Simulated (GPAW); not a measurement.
# How the Hubbard U moves the magnetism of MnI2, part 2 of 2

How far do the magnetic results of MnI2 hang on the Hubbard U?

GPAW 26.7.0; PBE with several values of U; plane waves with GPAW's PAW setups, scalar-relativistic.

So far, largest spin moment in the augmentation sphere (μB): step 2 (rung 1 (no U), start ferro +) 4.29; step 4 (rung 2 (U = 1.5 eV on Mn d), start ferro +) 4.39; step 5 (rung 2 (U = 1.5 eV on Mn d), start antiferro q=(0,1/2,0) +-) 4.37; step 6 (rung 3 (U = 3 eV on Mn d), start ferro +) 4.47; step 7 (rung 3 (U = 3 eV on Mn d), start antiferro q=(0,1/2,0) +-) 4.46.

The database entry behind the starting cell has ideal inner coordinates that were not refined, so it need not match the best structure at ambient conditions.

## Step 8: Rung 4 (U = 4.5 eV on Mn d), start ferro +

Level of this step: PBE with U = 4.5 eV on Mn d; plane waves with GPAW's PAW setups, scalar-relativistic (GPAW).

Contents of order1.py:

```python
import json
import numpy as np
from ase import Atoms
from ase.parallel import paropen, parprint
from gpaw import GPAW

atoms = Atoms(['Mn', 'I', 'I'],
    cell=[[4.16, 0.0, 0.0],
         [-2.08, 3.60266568, 0.0],
         [0.0, 0.0, 6.82]],
    scaled_positions=[[0.0, 0.0, 0.0],
         [0.33333333, 0.66666667, 0.25],
         [0.66666667, 0.33333333, 0.75]],
    pbc=True,
    magmoms=[4.5, 0.0, 0.0])
atoms.calc = GPAW(mode={'name': 'pw', 'ecut': 550},
    xc='PBE',
    kpts={'size': (6, 6, 6), 'gamma': True},
    occupations={'name': 'fermi-dirac', 'width': 0.05},
    convergence={'density': 1e-05, 'energy': 1e-05},
    maxiter=200,
    setups={'Mn': ':d,4.5'},
    symmetry={'tolerance': 1e-4},
    txt='order1.txt')
e = atoms.get_potential_energy(force_consistent=True)
res = {'free_energy': e, 'energy_sigma0': atoms.get_potential_energy(), 'fermi_energy': atoms.calc.get_fermi_level()}
res['moments'] = atoms.get_magnetic_moments().tolist()
res['total'] = atoms.get_magnetic_moment()
parprint('site moments (muB):', np.round(res['moments'], 3))
parprint(f"total moment: {res['total']:.3f} muB")
parprint(f'free energy: {e:.6f} eV')
atoms.calc.write('order1.gpw')
with paropen('results.json', 'w') as f:
    json.dump(res, f)
```

Started as:

```sh
$ OMP_NUM_THREADS=1 mpirun -n 2 gpaw python order1.py > order1.log
```

Numbers of over 12 decimals in the logs are rounded to 6 here.

Log:

```text
site moments (muB): [4.53  0.031 0.031]
total moment: 5.000 muB
free energy: -13.595436 eV

--- order1.txt ---
Input parameters:
  mode=PW(ecut=550),
  convergence={'density': 1e-05, 'energy': 1e-05},
  kpts=MonkhorstPack(size=(6, 6, 6), gamma=True),
  maxiter=200,
  occupations=Occupations(name='fermi-dirac', width=0.05),
  setups={'Mn': ':d,4.5'},
  symmetry=Symmetry(tolerance=0.0001),
  xc=XC(name='PBE')

[...]
|         18 |         7.538 |     0.000 |         7.890 |     0.000 |
|         19 |         9.585 |     0.000 |        10.287 |     0.000 |
|         20 |         9.585 |     0.000 |        10.287 |     0.000 |

Gap: 2.873 eV
Transition (v -> c):
  (s=0, k=3, n=16, [0.00, 0.00, 0.50]) -> (s=1, k=30, n=12, [0.50, 0.50, 0.00])
Direct/indirect transitions are different
Direct gap: 3.037 eV
Transition at: (s=0->1, k=30, n=16, [0.50, 0.50, 0.00])

[key lines of the parts left out:]
Free energy:     -13.595436
Converged in 11 steps
dipole moment: (-4.536491, -7.857432, -14.874455)  # |e|*Ang
Fermi level: 4.236
```

The job ended after 68 s (2 MPI ranks of Arm Neoverse N1, shared host; peak memory 0.5 GiB).

Numbers from this step:

| Property | Result |
| --- | --- |
| magnetization | 5.000 μB |
| final state | ferromagnetic |
| largest moment | 4.530 μB |

The largest moment moves by +0.06 μB from rung 3, at 1.1 times its CPU time.

## Step 9: Rung 4 (U = 4.5 eV on Mn d), start antiferro q=(0,1/2,0) +-

Contents of order2.py:

```python
import json
import numpy as np
from ase import Atoms
from ase.parallel import paropen, parprint
from gpaw import GPAW

atoms = Atoms(['Mn', 'Mn', 'I', 'I', 'I', 'I'],
    cell=[[4.16, 0.0, 0.0],
         [-4.16, 7.20533136, 0.0],
         [0.0, 0.0, 6.82]],
    scaled_positions=[[0.0, 0.0, 0.0],
         [0.0, 0.5, 0.0],
         [0.33333333, 0.33333333, 0.25],
         [0.33333333, 0.83333333, 0.25],
         [0.66666667, 0.16666667, 0.75],
         [0.66666667, 0.66666667, 0.75]],
    pbc=True,
    magmoms=[4.5, -4.5, 0.0, 0.0, 0.0, 0.0])
atoms.calc = GPAW(mode={'name': 'pw', 'ecut': 550},
    xc='PBE',
    kpts={'size': (6, 3, 6), 'gamma': True},
    occupations={'name': 'fermi-dirac', 'width': 0.05},
    convergence={'density': 1e-05, 'energy': 1e-05},
    maxiter=200,
    setups={'Mn': ':d,4.5'},
    symmetry={'tolerance': 1e-4},
    txt='order2.txt')
e = atoms.get_potential_energy(force_consistent=True)
res = {'free_energy': e, 'energy_sigma0': atoms.get_potential_energy(), 'fermi_energy': atoms.calc.get_fermi_level()}
res['moments'] = atoms.get_magnetic_moments().tolist()
res['total'] = atoms.get_magnetic_moment()
parprint('site moments (muB):', np.round(res['moments'], 3))
parprint(f"total moment: {res['total']:.3f} muB")
parprint(f'free energy: {e:.6f} eV')
atoms.calc.write('order2.gpw')
with paropen('results.json', 'w') as f:
    json.dump(res, f)
```

Started as:

```sh
$ OMP_NUM_THREADS=1 mpirun -n 2 gpaw python order2.py > order2.log
```

Log:

```text
site moments (muB): [ 4.522 -4.522 -0.009  0.009  0.009 -0.009]
total moment: 0.000 muB
free energy: -27.188746 eV

--- order2.txt ---
Input parameters:
  mode=PW(ecut=550),
  convergence={'density': 1e-05, 'energy': 1e-05},
  kpts=MonkhorstPack(size=(6, 3, 6), gamma=True),
  maxiter=200,
  occupations=Occupations(name='fermi-dirac', width=0.05),
  setups={'Mn': ':d,4.5'},
  symmetry=Symmetry(tolerance=0.0001),
[...]
|         35 |         7.675 |     0.000 |         7.675 |     0.000 |
|         36 |         7.910 |     0.000 |         7.910 |     0.000 |
|        ... |               |           |               |           |
|         38 |         9.635 |     0.000 |         9.635 |     0.000 |

Gap: 2.810 eV
Transition (v -> c):
  (s=0, k=6, n=28, [0.00, 0.33, 0.00]) -> (s=1, k=48, n=29, [0.50, 0.00, 0.33])
Direct/indirect transitions are different
Direct gap: 3.014 eV
Transition at: (s=0, k=46, n=28, [0.50, 0.00, 0.00])

[key lines of the parts left out:]
Free energy:     -27.188746
Converged in 11 steps
dipole moment: (-9.071853, -15.712781, -29.745088)  # |e|*Ang
Fermi level: 4.370
```

Wall time 7.3 min (2 MPI ranks); peak memory 1 GiB.

Read from the output:

```yaml
magnetization: 0 μB
final_state: antiferromagnetic
largest_moment: 4.522 μB
```

This start lies +1.1 meV a seeded atom from the first, a change of +2.2 meV since rung 3; its largest moment is 4.52 μB.

## Step 10: Rung 5 (U = 6 eV on Mn d), start ferro +

order1.py is the script of step 8 with these lines changed:

```diff
@@ -21,3 +21,3 @@
     maxiter=200,
-    setups={'Mn': ':d,4.5'},
+    setups={'Mn': ':d,6.0'},
     symmetry={'tolerance': 1e-4},
```

Started as:

```sh
$ OMP_NUM_THREADS=1 mpirun -n 2 gpaw python order1.py > order1.log
```

Log:

```text
site moments (muB): [4.581 0.021 0.021]
total moment: 5.000 muB
free energy: -13.601508 eV

--- order1.txt ---
Input parameters:
  mode=PW(ecut=550),
  convergence={'density': 1e-05, 'energy': 1e-05},
  kpts=MonkhorstPack(size=(6, 6, 6), gamma=True),
  maxiter=200,
  occupations=Occupations(name='fermi-dirac', width=0.05),
  setups={'Mn': ':d,6.0'},
  symmetry=Symmetry(tolerance=0.0001),
  xc=XC(name='PBE')

[...]
|         17 |         6.204 |     0.000 |         8.117 |     0.000 |
|         18 |         7.542 |     0.000 |         8.117 |     0.000 |
|         19 |         9.587 |     0.000 |        10.279 |     0.000 |
|         20 |         9.587 |     0.000 |        10.279 |     0.000 |

Gap: 3.000 eV
Transition (v -> c):
  (s=0, k=3, n=16, [0.00, 0.00, 0.50]) -> (s=0, k=32, n=17, [0.50, 0.50, 0.33])
Direct/indirect transitions are different
Direct gap: 3.296 eV
Transition at: (s=0, k=0, n=16, [0.00, 0.00, 0.00])

[key lines of the parts left out:]
Free energy:     -13.601508
Converged in 11 steps
dipole moment: (-4.526456, -7.840052, -14.841554)  # |e|*Ang
Fermi level: 4.667
```

Run time: 67 s. Hardware: 2 MPI ranks; peak memory 0.5 GiB; 2.2 min of CPU time.

Read from the output:

```yaml
magnetization: 5.000 μB
final_state: ferromagnetic
largest_moment: 4.581 μB
```

The largest moment moves by +0.05 μB from rung 4, at 0.99 times its CPU time.

## Step 11: Rung 5 (U = 6 eV on Mn d), start antiferro q=(0,1/2,0) +-

order2.py is the script of step 9 with these lines changed:

```diff
@@ -24,3 +24,3 @@
     maxiter=200,
-    setups={'Mn': ':d,4.5'},
+    setups={'Mn': ':d,6.0'},
     symmetry={'tolerance': 1e-4},
```

Started as:

```sh
$ OMP_NUM_THREADS=1 mpirun -n 2 gpaw python order2.py > order2.log
```

Log:

```text
site moments (muB): [ 4.574 -4.574 -0.006  0.006  0.006 -0.006]
total moment: 0.000 muB
free energy: -27.198514 eV

--- order2.txt ---
Input parameters:
  mode=PW(ecut=550),
  convergence={'density': 1e-05, 'energy': 1e-05},
  kpts=MonkhorstPack(size=(6, 3, 6), gamma=True),
  maxiter=200,
  occupations=Occupations(name='fermi-dirac', width=0.05),
  setups={'Mn': ':d,6.0'},
  symmetry=Symmetry(tolerance=0.0001),
[...]
|         36 |         8.251 |     0.000 |         8.251 |     0.000 |
|        ... |               |           |               |           |
|         38 |         9.636 |     0.000 |         9.636 |     0.000 |

Gap: 2.927 eV
Transition (v -> c):
  (s=0, k=6, n=28, [0.00, 0.33, 0.00]) -> (s=1, k=48, n=29, [0.50, 0.00, 0.33])
Direct/indirect transitions are different
Direct gap: 3.192 eV
Transition at: (s=0->1, k=46, n=28, [0.50, 0.00, 0.00])

[key lines of the parts left out:]
Free energy:     -27.198514
Converged in 11 steps
dipole moment: (-9.051908, -15.678236, -29.679692)  # |e|*Ang
Fermi level: 4.636
```

Wall time 7.3 min (2 MPI ranks); peak memory 1 GiB; 15 min of CPU time.

Read from the output:

| Property | Result |
| --- | --- |
| magnetization | 0 μB |
| final state | antiferromagnetic |
| largest moment | 4.574 μB |

This start lies +2.3 meV a seeded atom from the first, a change of +1.2 meV since rung 4; its largest moment is 4.57 μB.

## Step 12: Rung 6 (U = 7.5 eV on Mn d), start ferro +

order1.py is the script of step 10 with these lines changed:

```diff
@@ -21,3 +21,3 @@
     maxiter=200,
-    setups={'Mn': ':d,6.0'},
+    setups={'Mn': ':d,7.5'},
     symmetry={'tolerance': 1e-4},
```

Started as:

```sh
$ OMP_NUM_THREADS=1 mpirun -n 2 gpaw python order1.py > order1.log
```

Log:

```text
site moments (muB): [4.622 0.014 0.014]
total moment: 5.000 muB
free energy: -13.645132 eV

--- order1.txt ---
Input parameters:
  mode=PW(ecut=550),
  convergence={'density': 1e-05, 'energy': 1e-05},
  kpts=MonkhorstPack(size=(6, 6, 6), gamma=True),
  maxiter=200,
  occupations=Occupations(name='fermi-dirac', width=0.05),
  setups={'Mn': ':d,7.5'},
  symmetry=Symmetry(tolerance=0.0001),
  xc=XC(name='PBE')

[...]
|         17 |         6.213 |     0.000 |         8.716 |     0.000 |
|         18 |         7.547 |     0.000 |         8.716 |     0.000 |
|         19 |         9.592 |     0.000 |        10.276 |     0.000 |
|         20 |         9.592 |     0.000 |        10.276 |     0.000 |

Gap: 3.049 eV
Transition (v -> c):
  (s=0, k=7, n=16, [0.17, 0.00, 0.17]) -> (s=0, k=32, n=17, [0.50, 0.50, 0.33])
Direct/indirect transitions are different
Direct gap: 3.355 eV
Transition at: (s=0, k=0, n=16, [0.00, 0.00, 0.00])

[key lines of the parts left out:]
Free energy:     -13.645132
Converged in 11 steps
dipole moment: (-4.515760, -7.821526, -14.806483)  # |e|*Ang
Fermi level: 4.642
```

It took 67 s on 2 MPI ranks; peak memory 0.5 GiB; 2.2 min of CPU time.

This step gave:

```yaml
magnetization: 5.000 μB
final_state: ferromagnetic
largest_moment: 4.622 μB
```

The largest moment moves by +0.04 μB from rung 5, at 1.00 times its CPU time.

## Step 13: Rung 6 (U = 7.5 eV on Mn d), start antiferro q=(0,1/2,0) +-

order2.py is the script of step 11 with these lines changed:

```diff
@@ -24,3 +24,3 @@
     maxiter=200,
-    setups={'Mn': ':d,6.0'},
+    setups={'Mn': ':d,7.5'},
     symmetry={'tolerance': 1e-4},
```

Started as:

```sh
$ OMP_NUM_THREADS=1 mpirun -n 2 gpaw python order2.py > order2.log
```

Log:

```text
site moments (muB): [ 4.616e+00 -4.616e+00 -4.000e-03  4.000e-03  4.000e-03 -4.000e-03]
total moment: 0.000 muB
free energy: -27.284514 eV

--- order2.txt ---
Input parameters:
  mode=PW(ecut=550),
  convergence={'density': 1e-05, 'energy': 1e-05},
  kpts=MonkhorstPack(size=(6, 3, 6), gamma=True),
  maxiter=200,
  occupations=Occupations(name='fermi-dirac', width=0.05),
  setups={'Mn': ':d,7.5'},
[...]
|         35 |         8.528 |     0.000 |         8.528 |     0.000 |
|         36 |         8.854 |     0.000 |         8.854 |     0.000 |
|        ... |               |           |               |           |
|         38 |         9.641 |     0.000 |         9.641 |     0.000 |

Gap: 3.005 eV
Transition (v -> c):
  (s=0, k=6, n=28, [0.00, 0.33, 0.00]) -> (s=1, k=48, n=29, [0.50, 0.00, 0.33])
Direct/indirect transitions are different
Direct gap: 3.313 eV
Transition at: (s=1, k=46, n=28, [0.50, 0.00, 0.00])

[key lines of the parts left out:]
Free energy:     -27.284514
Converged in 11 steps
dipole moment: (-9.030619, -15.641365, -29.609892)  # |e|*Ang
Fermi level: 4.695
```

The job ended after 7.3 min (2 MPI ranks; peak memory 1 GiB; 15 min of CPU time).

This step gave:

| Item | Value |
| --- | --- |
| magnetization | 0 μB |
| final state | antiferromagnetic |
| largest moment | 4.616 μB |

This start lies +2.9 meV a seeded atom from the first, a change of +0.6 meV since rung 5; its largest moment is 4.62 μB.

## Step 14: An attempt with other settings

A slip in the input shows what the program catches and what it lets pass.

Contents of run.py:

```python
import json
import numpy as np
from ase import Atoms
from ase.parallel import paropen, parprint
from gpaw import GPAW

atoms = Atoms(['Mn', 'I', 'I'],
    cell=[[4.16, 0.0, 0.0],
         [-2.08, 3.60266568, 0.0],
         [0.0, 0.0, 6.82]],
    scaled_positions=[[0.0, 0.0, 0.0],
         [0.33333333, 0.66666667, 0.25],
         [0.66666667, 0.33333333, 0.75]],
    pbc=True,
    magmoms=[4.5, 0.0, 0.0])
atoms.set_cell(atoms.cell * 0.75, scale_atoms=True)
atoms.calc = GPAW(mode={'name': 'pw', 'ecut': 550},
    xc='PBE',
    kpts={'size': (6, 6, 6), 'gamma': True},
    occupations={'name': 'fermi-dirac', 'width': 0.05},
    convergence={'density': 1e-05, 'energy': 1e-05},
    maxiter=60,
    setups={'Mn': ':d,4.0'},
    symmetry={'tolerance': 1e-4},
    txt='run.txt')
e = atoms.get_potential_energy(force_consistent=True)
res = {'free_energy': e, 'energy_sigma0': atoms.get_potential_energy(), 'fermi_energy': atoms.calc.get_fermi_level()}
res['moments'] = atoms.get_magnetic_moments().tolist()
res['total'] = atoms.get_magnetic_moment()
parprint('site moments (muB):', np.round(res['moments'], 3))
parprint(f"total moment: {res['total']:.3f} muB")
parprint(f'free energy: {e:.6f} eV')
atoms.calc.write('run.gpw')
with paropen('results.json', 'w') as f:
    json.dump(res, f)
```

Started as:

```sh
$ OMP_NUM_THREADS=1 mpirun -n 2 gpaw python run.py > run.log
```

Log:

```text
gpaw.KohnShamConvergenceError

--- run.txt ---
Input parameters:
  mode=PW(ecut=550),
  convergence={'density': 1e-05, 'energy': 1e-05},
  kpts=MonkhorstPack(size=(6, 6, 6), gamma=True),
  maxiter=60,
  occupations=Occupations(name='fermi-dirac', width=0.05),
  setups={'Mn': ':d,4.0'},
  symmetry=Symmetry(tolerance=0.0001),
  xc=XC(name='PBE')

Diagonalizing LCAO Hamiltonian
Converting LCAO to pw mode

            I

         I

       Mn

Atoms  # Å, Bohr magnetons
|   | symbol |         x |        y |        z |    initial magnetic moments |
|---|--------|-----------|----------|----------|-----------------------------|
| 0 |     Mn |  0.000000 | 0.000000 | 0.000000 | ( 0.0000,  0.0000,  4.5000) |
| 1 |      I | -0.000000 | 1.801333 | 1.278750 | ( 0.0000,  0.0000,  0.0000) |
| 2 |      I |  1.560000 | 0.900666 | 3.836250 | ( 0.0000,  0.0000,  0.0000) |

Number of symmetries: 12

BZ-sampling:
  Number of BZ points: 216
  Number of IBZ points: 34

  Monkhorst-Pack size: [6, 6, 6]
  Monkhorst-Pack shift: [0.083333, 0.083333, 0.083333]

Plane wave coefficients: 1290
Cutoff: 550.0 eV

Spin-components: 2 (collinear spins)
Bands:           21
Projectors:      16
Spin-degeneracy: 1
Datatype:        complex128

Parallelization:
  kpt:    2
  domain: 1
  band:   1

Density:
  Valence electrons: 29.0
  Components: 2
  Grid points: [18 18 28]
  Charge: 0.0  # |e|

Potential:
  Grid points: [18 18 28]

[... setups left out ...]
Reference energy: -418595.679405  # eV

convergence criteria:
- Maximum integral of absolute [dens]ity change: 1e-05 electrons / valence electron
- Maximum [total energy] change in last 3 cyles: 1e-05 eV / valence electron
- Maximum integral of absolute [eigenst]ate change: 4e-08 eV^2 / valence electron
maximum number of iterations: 60

SCF iterations
|iter     |      energy | eigst |  dens |  magmom |
|---------|-------------|-------|-------|---------|
|iter:   1|       0s |    0.347462 | +0.59 |       |  +4.5027|
|iter:   2|       3s |    1.514137 | -1.43 | -0.78 |  +4.4183|
|iter:   3|       6s |    2.308991 | -1.40 | -0.90 |  +4.1284|
|iter:   4|      10s |    2.109045 | -2.32 | -1.16 |  +3.7947|
|iter:   5|      13s |    1.800888 | -2.06 | -1.32 |  +3.1913|
|iter:   6|      16s |    1.703781 | -2.55 | -1.71 |  +2.8403|
[...]
[... 40 iterations left out ...]
[...]
|iter:  57|     177s |    1.656361 | -2.32 | -2.25 |  +2.5044|
|iter:  58|     180s |    1.625587 | -2.40 | -2.20 |  +2.0854|
|iter:  59|     183s |    1.657555 | -2.48 | -2.24 |  +2.5171|
|iter:  60|     187s |    1.656286 | -3.70 | -2.19 |  +2.5082|
```

Wall time 3.4 min (2 MPI ranks); peak memory 0.38 GiB.

No converged result was reached; the numbers in the log don't describe the system.

The fault put into the input: a cell far too small.

The atoms are pressed together until their spheres overlap.

## Step 15: The rungs together

Ladder, by row:

| rung | U | state from the first start | state from the second start | second less first (meV a seeded atom) | moment, first (μB) | moment, second (μB) | CPU time (s) |
| --- | --- | --- | --- | --- | --- | --- | --- |
| 1 | none | ferromagnetic | antiferromagnetic | -14.65 | 4.289 | 4.263 | 1055 |
| 2 | Mn: d, 1.5 | ferromagnetic | antiferromagnetic | -5.46 | 4.387 | 4.372 | 1009 |
| 3 | Mn: d, 3.0 | ferromagnetic | antiferromagnetic | -1.162 | 4.467 | 4.456 | 994.6 |
| 4 | Mn: d, 4.5 | ferromagnetic | antiferromagnetic | 1.063 | 4.53 | 4.522 | 1011 |
| 5 | Mn: d, 6.0 | ferromagnetic | antiferromagnetic | 2.251 | 4.581 | 4.574 | 1005 |
| 6 | Mn: d, 7.5 | ferromagnetic | antiferromagnetic | 2.875 | 4.622 | 4.616 | 1008 |

## Step 16: Outcome

| Item | Value |
| --- | --- |
| range of the moment in the table, first start | 4.29 to 4.62 μB |
| range of CPU time | 17 min to 18 min |
| range of the energy difference | -14.7 to 2.87 meV a seeded atom |

From the smallest U to the largest the moment goes from 4.29 to 4.62 μB and the energy difference from -14.7 to 2.87 meV a seeded atom. The sign of the difference changes along the ladder, so the order that comes out lowest hangs on the rung. The other start's moment moves more, from 4.3 to 4.62 μB.

[Logs and program files are shortened in this print: banners, set-up blocks, solver, clock and traceback lines can be left out without a mark of their own.]

[Logs are printed without paths, hosts, clocks, repeated set-up lines and the standing remarks that a program may print on its own settings, such as how far it seeks lower states.]

[Hosts, paths, dates, database ids (printed as entryN), source tags and the programs' standing remarks are cut or masked in the printed files.]

[Where a cell is said to come from a database of computed structures, the database is the Materials Project.]
